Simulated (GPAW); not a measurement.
# Collinear magnetic orders of FeClO with GPAW

A self-consistent run ends on one state, which hangs on the start. Several orders of FeClO are started in GPAW and their energies compared.

Method: PBE with U = 4.5 eV on Fe d; plane waves with GPAW's PAW setups, scalar-relativistic, in GPAW 26.7.0.

This is a report of a sequence of runs, with most program output left out.

**1. Set-up**

It takes space group Pmmn (No. 59, orthorhombic). The conventional cell has a = 3.302 Å, b = 3.780 Å, c = 7.917 Å, α = 90.00°, β = 90.00°, γ = 90.00°. Nearest to Fe lie 4 O at 1.96 to 2.10 Å and 2 Cl at 2.37 Å. Nearest to Cl lie 2 Fe at 2.37 Å. O has 4 Fe at 1.96 to 2.10 Å nearest. Farther neighbours and most contacts between anions are not listed.

**2. Order 1, typed as ferro ++**

The parallel start comes first: it fits the smallest cell, keeps the most symmetry and shows whether parallel moments form. A Hubbard term is added for the open shell, at a value in common use.

Input file order1.py:

```python
import json
import numpy as np
from ase import Atoms
from ase.parallel import paropen, parprint
from gpaw import GPAW

atoms = Atoms(['Fe', 'Fe', 'Cl', 'Cl', 'O', 'O'],
    cell=[[3.302, 0.0, 0.0],
         [0.0, 3.78, 0.0],
         [0.0, 0.0, 7.917]],
    scaled_positions=[[0.5, 0.0, 0.11568],
         [0.0, 0.5, 0.88432],
         [0.0, 0.0, 0.33003],
         [0.5, 0.5, 0.66997],
         [0.0, 0.0, 0.95168],
         [0.5, 0.5, 0.04832]],
    pbc=True,
    magmoms=[4.0, 4.0, 0.0, 0.0, 0.0, 0.0])
atoms.calc = GPAW(mode={'name': 'pw', 'ecut': 700},
    xc='PBE',
    kpts={'size': (8, 6, 4), 'gamma': True},
    occupations={'name': 'fermi-dirac', 'width': 0.05},
    convergence={'density': 1e-05, 'energy': 1e-05},
    maxiter=200,
    setups={'Fe': ':d,4.5'},
    symmetry={'tolerance': 1e-4},
    txt='order1.txt')
e = atoms.get_potential_energy(force_consistent=True)
res = {'free_energy': e, 'energy_sigma0': atoms.get_potential_energy(), 'fermi_energy': atoms.calc.get_fermi_level()}
res['moments'] = atoms.get_magnetic_moments().tolist()
res['total'] = atoms.get_magnetic_moment()
parprint('site moments (muB):', np.round(res['moments'], 3))
parprint(f"total moment: {res['total']:.3f} muB")
parprint(f'free energy: {e:.6f} eV')
atoms.calc.write('order1.gpw')
with paropen('results.json', 'w') as f:
    json.dump(res, f)
```

Launch:

```bash
$ OMP_NUM_THREADS=1 mpirun -n 4 gpaw python order1.py > order1.log
```

The job ended after 64 s (4 MPI ranks of Intel Xeon Platinum 8488C (Sapphire Rapids), shared host; peak memory 1.2 GiB; 4.3 min of CPU time).

Spin moment in the augmentation sphere by atom:

```csv
atom,spin moment in the augmentation sphere (μB)
Fe1,4.22
Fe2,4.22
Cl3,0.12
Cl4,0.12
O5,0.28
O6,0.28
```

Numbers from this step:

| Item | Value |
| --- | --- |
| magnetization | 10.000 μB |
| final state | ferromagnetic |

After 13 cycles the largest moment stands at 4.22 μB.

**3. Order 2, typed as antiferro +-**

An opposed order shows whether the pairs that it reverses prefer unlike signs.

order2.py is the script of step 2 with these lines changed:

```diff
@@ -17,3 +17,3 @@
     pbc=True,
-    magmoms=[4.0, 4.0, 0.0, 0.0, 0.0, 0.0])
+    magmoms=[4.0, -4.0, 0.0, 0.0, 0.0, 0.0])
 atoms.calc = GPAW(mode={'name': 'pw', 'ecut': 700},
@@ -26,3 +26,3 @@
     symmetry={'tolerance': 1e-4},
-    txt='order1.txt')
+    txt='order2.txt')
 e = atoms.get_potential_energy(force_consistent=True)
@@ -34,3 +34,3 @@
 parprint(f'free energy: {e:.6f} eV')
-atoms.calc.write('order1.gpw')
+atoms.calc.write('order2.gpw')
 with paropen('results.json', 'w') as f:
```

Launch:

```bash
$ OMP_NUM_THREADS=1 mpirun -n 4 gpaw python order2.py > order2.log
```

Elapsed: 60 s, on 4 MPI ranks; peak memory 1.2 GiB.

Spin moment in the augmentation sphere by atom:

```csv
atom,spin moment in the augmentation sphere (μB)
Fe1,4.20
Fe2,-4.20
Cl3,0.11
Cl4,-0.11
O5,-0.01
O6,0.01
```

Numbers from this step:

```yaml
magnetization: 0 μB
final_state: antiferromagnetic
```

It lies 41.2 meV a seeded atom under the first start, and its largest moment is 4.20 μB against 4.22 μB.

**4. Start 3: antiferro q=(0,1/2,0) +-+-**

Reversing part of the moments tests the sign of the couplings between them.

The cell is doubled to 12 atoms to hold this order. Its mesh is chosen so that both cells sample the same points.

Input file order3.py:

```python
import json
import numpy as np
from ase import Atoms
from ase.parallel import paropen, parprint
from gpaw import GPAW

atoms = Atoms(['Fe', 'Fe', 'Fe', 'Fe', 'Cl', 'Cl', 'Cl', 'Cl', 'O', 'O', 'O', 'O'],
    cell=[[3.302, 0.0, 0.0],
         [0.0, 7.56, 0.0],
         [0.0, 0.0, 7.917]],
    scaled_positions=[[0.5, 0.0, 0.11568],
         [0.5, 0.5, 0.11568],
         [0.0, 0.25, 0.88432],
         [0.0, 0.75, 0.88432],
         [0.0, 0.0, 0.33003],
         [0.0, 0.5, 0.33003],
         [0.5, 0.25, 0.66997],
         [0.5, 0.75, 0.66997],
         [0.0, 0.0, 0.95168],
         [0.0, 0.5, 0.95168],
         [0.5, 0.25, 0.04832],
         [0.5, 0.75, 0.04832]],
    pbc=True,
    magmoms=[4.0, -4.0, 4.0, -4.0, 0.0, 0.0, 0.0, 0.0, 0.0, 0.0, 0.0, 0.0])
atoms.calc = GPAW(mode={'name': 'pw', 'ecut': 700},
    xc='PBE',
    kpts={'size': (8, 3, 4), 'gamma': True},
    occupations={'name': 'fermi-dirac', 'width': 0.05},
    convergence={'density': 1e-05, 'energy': 1e-05},
    maxiter=200,
    setups={'Fe': ':d,4.5'},
    symmetry={'tolerance': 1e-4},
    txt='order3.txt')
e = atoms.get_potential_energy(force_consistent=True)
res = {'free_energy': e, 'energy_sigma0': atoms.get_potential_energy(), 'fermi_energy': atoms.calc.get_fermi_level()}
res['moments'] = atoms.get_magnetic_moments().tolist()
res['total'] = atoms.get_magnetic_moment()
parprint('site moments (muB):', np.round(res['moments'], 3))
parprint(f"total moment: {res['total']:.3f} muB")
parprint(f'free energy: {e:.6f} eV')
atoms.calc.write('order3.gpw')
with paropen('results.json', 'w') as f:
    json.dump(res, f)
```

Launch:

```bash
$ OMP_NUM_THREADS=1 mpirun -n 4 gpaw python order3.py > order3.log
```

Wall time 2.5 min (4 MPI ranks); peak memory 1.8 GiB; 9.9 min of CPU time.

Spin moment in the augmentation sphere by atom:

```csv
atom,spin moment in the augmentation sphere (μB)
Fe1,4.16
Fe2,-4.16
Fe3,4.16
Fe4,-4.16
Cl5,0.11
Cl6,-0.11
Cl7,0.11
Cl8,-0.11
O9,0.12
O10,-0.12
O11,0.12
O12,-0.12
```

Numbers from this step:

- magnetization: 0 μB
- final state: antiferromagnetic

It lies 117 meV a seeded atom under the first start, and its largest moment is 4.16 μB against 4.22 μB.

**5. Run 4 (antiferro q=(1/2,0,0) +-+-)**

The cell is doubled to 12 atoms to hold this order. Its mesh is chosen so that both cells sample the same points.

Input file order4.py:

```python
import json
import numpy as np
from ase import Atoms
from ase.parallel import paropen, parprint
from gpaw import GPAW

atoms = Atoms(['Fe', 'Fe', 'Fe', 'Fe', 'Cl', 'Cl', 'Cl', 'Cl', 'O', 'O', 'O', 'O'],
    cell=[[6.604, 0.0, 0.0],
         [0.0, 3.78, 0.0],
         [0.0, 0.0, 7.917]],
    scaled_positions=[[0.25, 0.0, 0.11568],
         [0.75, 0.0, 0.11568],
         [0.0, 0.5, 0.88432],
         [0.5, 0.5, 0.88432],
         [0.0, 0.0, 0.33003],
         [0.5, 0.0, 0.33003],
         [0.25, 0.5, 0.66997],
         [0.75, 0.5, 0.66997],
         [0.0, 0.0, 0.95168],
         [0.5, 0.0, 0.95168],
         [0.25, 0.5, 0.04832],
         [0.75, 0.5, 0.04832]],
    pbc=True,
    magmoms=[4.0, -4.0, 4.0, -4.0, 0.0, 0.0, 0.0, 0.0, 0.0, 0.0, 0.0, 0.0])
atoms.calc = GPAW(mode={'name': 'pw', 'ecut': 700},
    xc='PBE',
    kpts={'size': (4, 6, 4), 'gamma': True},
    occupations={'name': 'fermi-dirac', 'width': 0.05},
    convergence={'density': 1e-05, 'energy': 1e-05},
    maxiter=200,
    setups={'Fe': ':d,4.5'},
    symmetry={'tolerance': 1e-4},
    txt='order4.txt')
e = atoms.get_potential_energy(force_consistent=True)
res = {'free_energy': e, 'energy_sigma0': atoms.get_potential_energy(), 'fermi_energy': atoms.calc.get_fermi_level()}
res['moments'] = atoms.get_magnetic_moments().tolist()
res['total'] = atoms.get_magnetic_moment()
parprint('site moments (muB):', np.round(res['moments'], 3))
parprint(f"total moment: {res['total']:.3f} muB")
parprint(f'free energy: {e:.6f} eV')
atoms.calc.write('order4.gpw')
with paropen('results.json', 'w') as f:
    json.dump(res, f)
```

Launch:

```bash
$ OMP_NUM_THREADS=1 mpirun -n 4 gpaw python order4.py > order4.log
```

Wall time 2.6 min (4 MPI ranks); peak memory 1.9 GiB; 10 min of CPU time.

Numbers from this step:

| Property | Result |
| --- | --- |
| magnetization | 0 μB |
| final state | antiferromagnetic |
| largest moment | 4.198 μB |

It lies 40.0 meV a seeded atom under the first start, and its largest moment is 4.20 μB against 4.22 μB.

**6. Run 5 (no spin polarisation)**

A run without seeds gives the energy of the state without moments.

Input file nospin.py:

```python
import json
import numpy as np
from ase import Atoms
from ase.parallel import paropen, parprint
from gpaw import GPAW

atoms = Atoms(['Fe', 'Fe', 'Cl', 'Cl', 'O', 'O'],
    cell=[[3.302, 0.0, 0.0],
         [0.0, 3.78, 0.0],
         [0.0, 0.0, 7.917]],
    scaled_positions=[[0.5, 0.0, 0.11568],
         [0.0, 0.5, 0.88432],
         [0.0, 0.0, 0.33003],
         [0.5, 0.5, 0.66997],
         [0.0, 0.0, 0.95168],
         [0.5, 0.5, 0.04832]],
    pbc=True)
atoms.calc = GPAW(mode={'name': 'pw', 'ecut': 700},
    xc='PBE',
    kpts={'size': (8, 6, 4), 'gamma': True},
    occupations={'name': 'fermi-dirac', 'width': 0.05},
    convergence={'density': 1e-05, 'energy': 1e-05},
    maxiter=200,
    setups={'Fe': ':d,4.5'},
    symmetry={'tolerance': 1e-4},
    txt='nospin.txt')
e = atoms.get_potential_energy(force_consistent=True)
res = {'free_energy': e, 'energy_sigma0': atoms.get_potential_energy(), 'fermi_energy': atoms.calc.get_fermi_level()}
parprint(f'free energy: {e:.6f} eV')
atoms.calc.write('nospin.gpw')
with paropen('results.json', 'w') as f:
    json.dump(res, f)
```

Launch:

```bash
$ OMP_NUM_THREADS=1 mpirun -n 4 gpaw python nospin.py > nospin.log
```

Wall time 54 s (4 MPI ranks); peak memory 0.98 GiB.

Read from the output:

```yaml
final_state: non-magnetic (no spin polarisation)
```

It lies 2840 meV a seeded atom over the first start.

**7. Energies of the orders**

These are free energies at a smearing of 0.05 eV, so its entropy term is in the differences. They are divided by the number of seeded atoms, so that cells of unlike size compare. Wavevectors q in the names are fractions of the reciprocal vectors of the first run's cell.

Orders:

```csv
start,final state,typed order kept,energy over the lowest (meV a seeded atom),largest site moment (μB),net moment (μB a primitive cell),mesh matched,CPU time (s)
ferro ++,ferromagnetic,yes,116.7,4.223,10,yes,255.8
antiferro +-,antiferromagnetic,yes,75.54,4.195,0,yes,238.9
"antiferro q=(0,1/2,0) +-+-",antiferromagnetic,yes,0,4.164,0,yes,592.1
"antiferro q=(1/2,0,0) +-+-",antiferromagnetic,yes,76.75,4.198,0,yes,624.5
no spin polarisation,non-magnetic,-,2957,0,0,yes,214.2
```

**8. Results**

```json
{
 "lowest state found": "antiferromagnetic (typed antiferro q=(0,1/2,0) +-+-)",
 "largest site moment": "4.16 μB",
 "next state": "antiferromagnetic, 75.5 meV a seeded atom higher",
 "run without spin seeds, over the lowest": "2957 meV a seeded atom"
}
```

**Reading.** The lowest state found is antiferromagnetic, reached from the start antiferro q=(0,1/2,0) +-+-, with moments up to 4.16 μB. The next state costs 76 meV a seeded atom. Under a U a spinless open shell is left with part-filled orbitals, which the U penalises, so its energy is no clean measure of what the moments gain. Only 5 starts are shown; other collinear patterns, canted and longer-period orders are not.

[Logs and program files are shortened in this print: banners, set-up blocks, solver, clock and traceback lines can be left out without a mark of their own.]

[Logs are printed without paths, hosts, clocks, repeated set-up lines and the standing remarks that a program may print on its own settings, such as how far it seeks lower states.]

[Hosts, paths, dates, database ids (printed as entryN), source tags and the programs' standing remarks are cut or masked in the printed files.]

[Where a cell is said to come from a database of computed structures, the database is the Materials Project.]
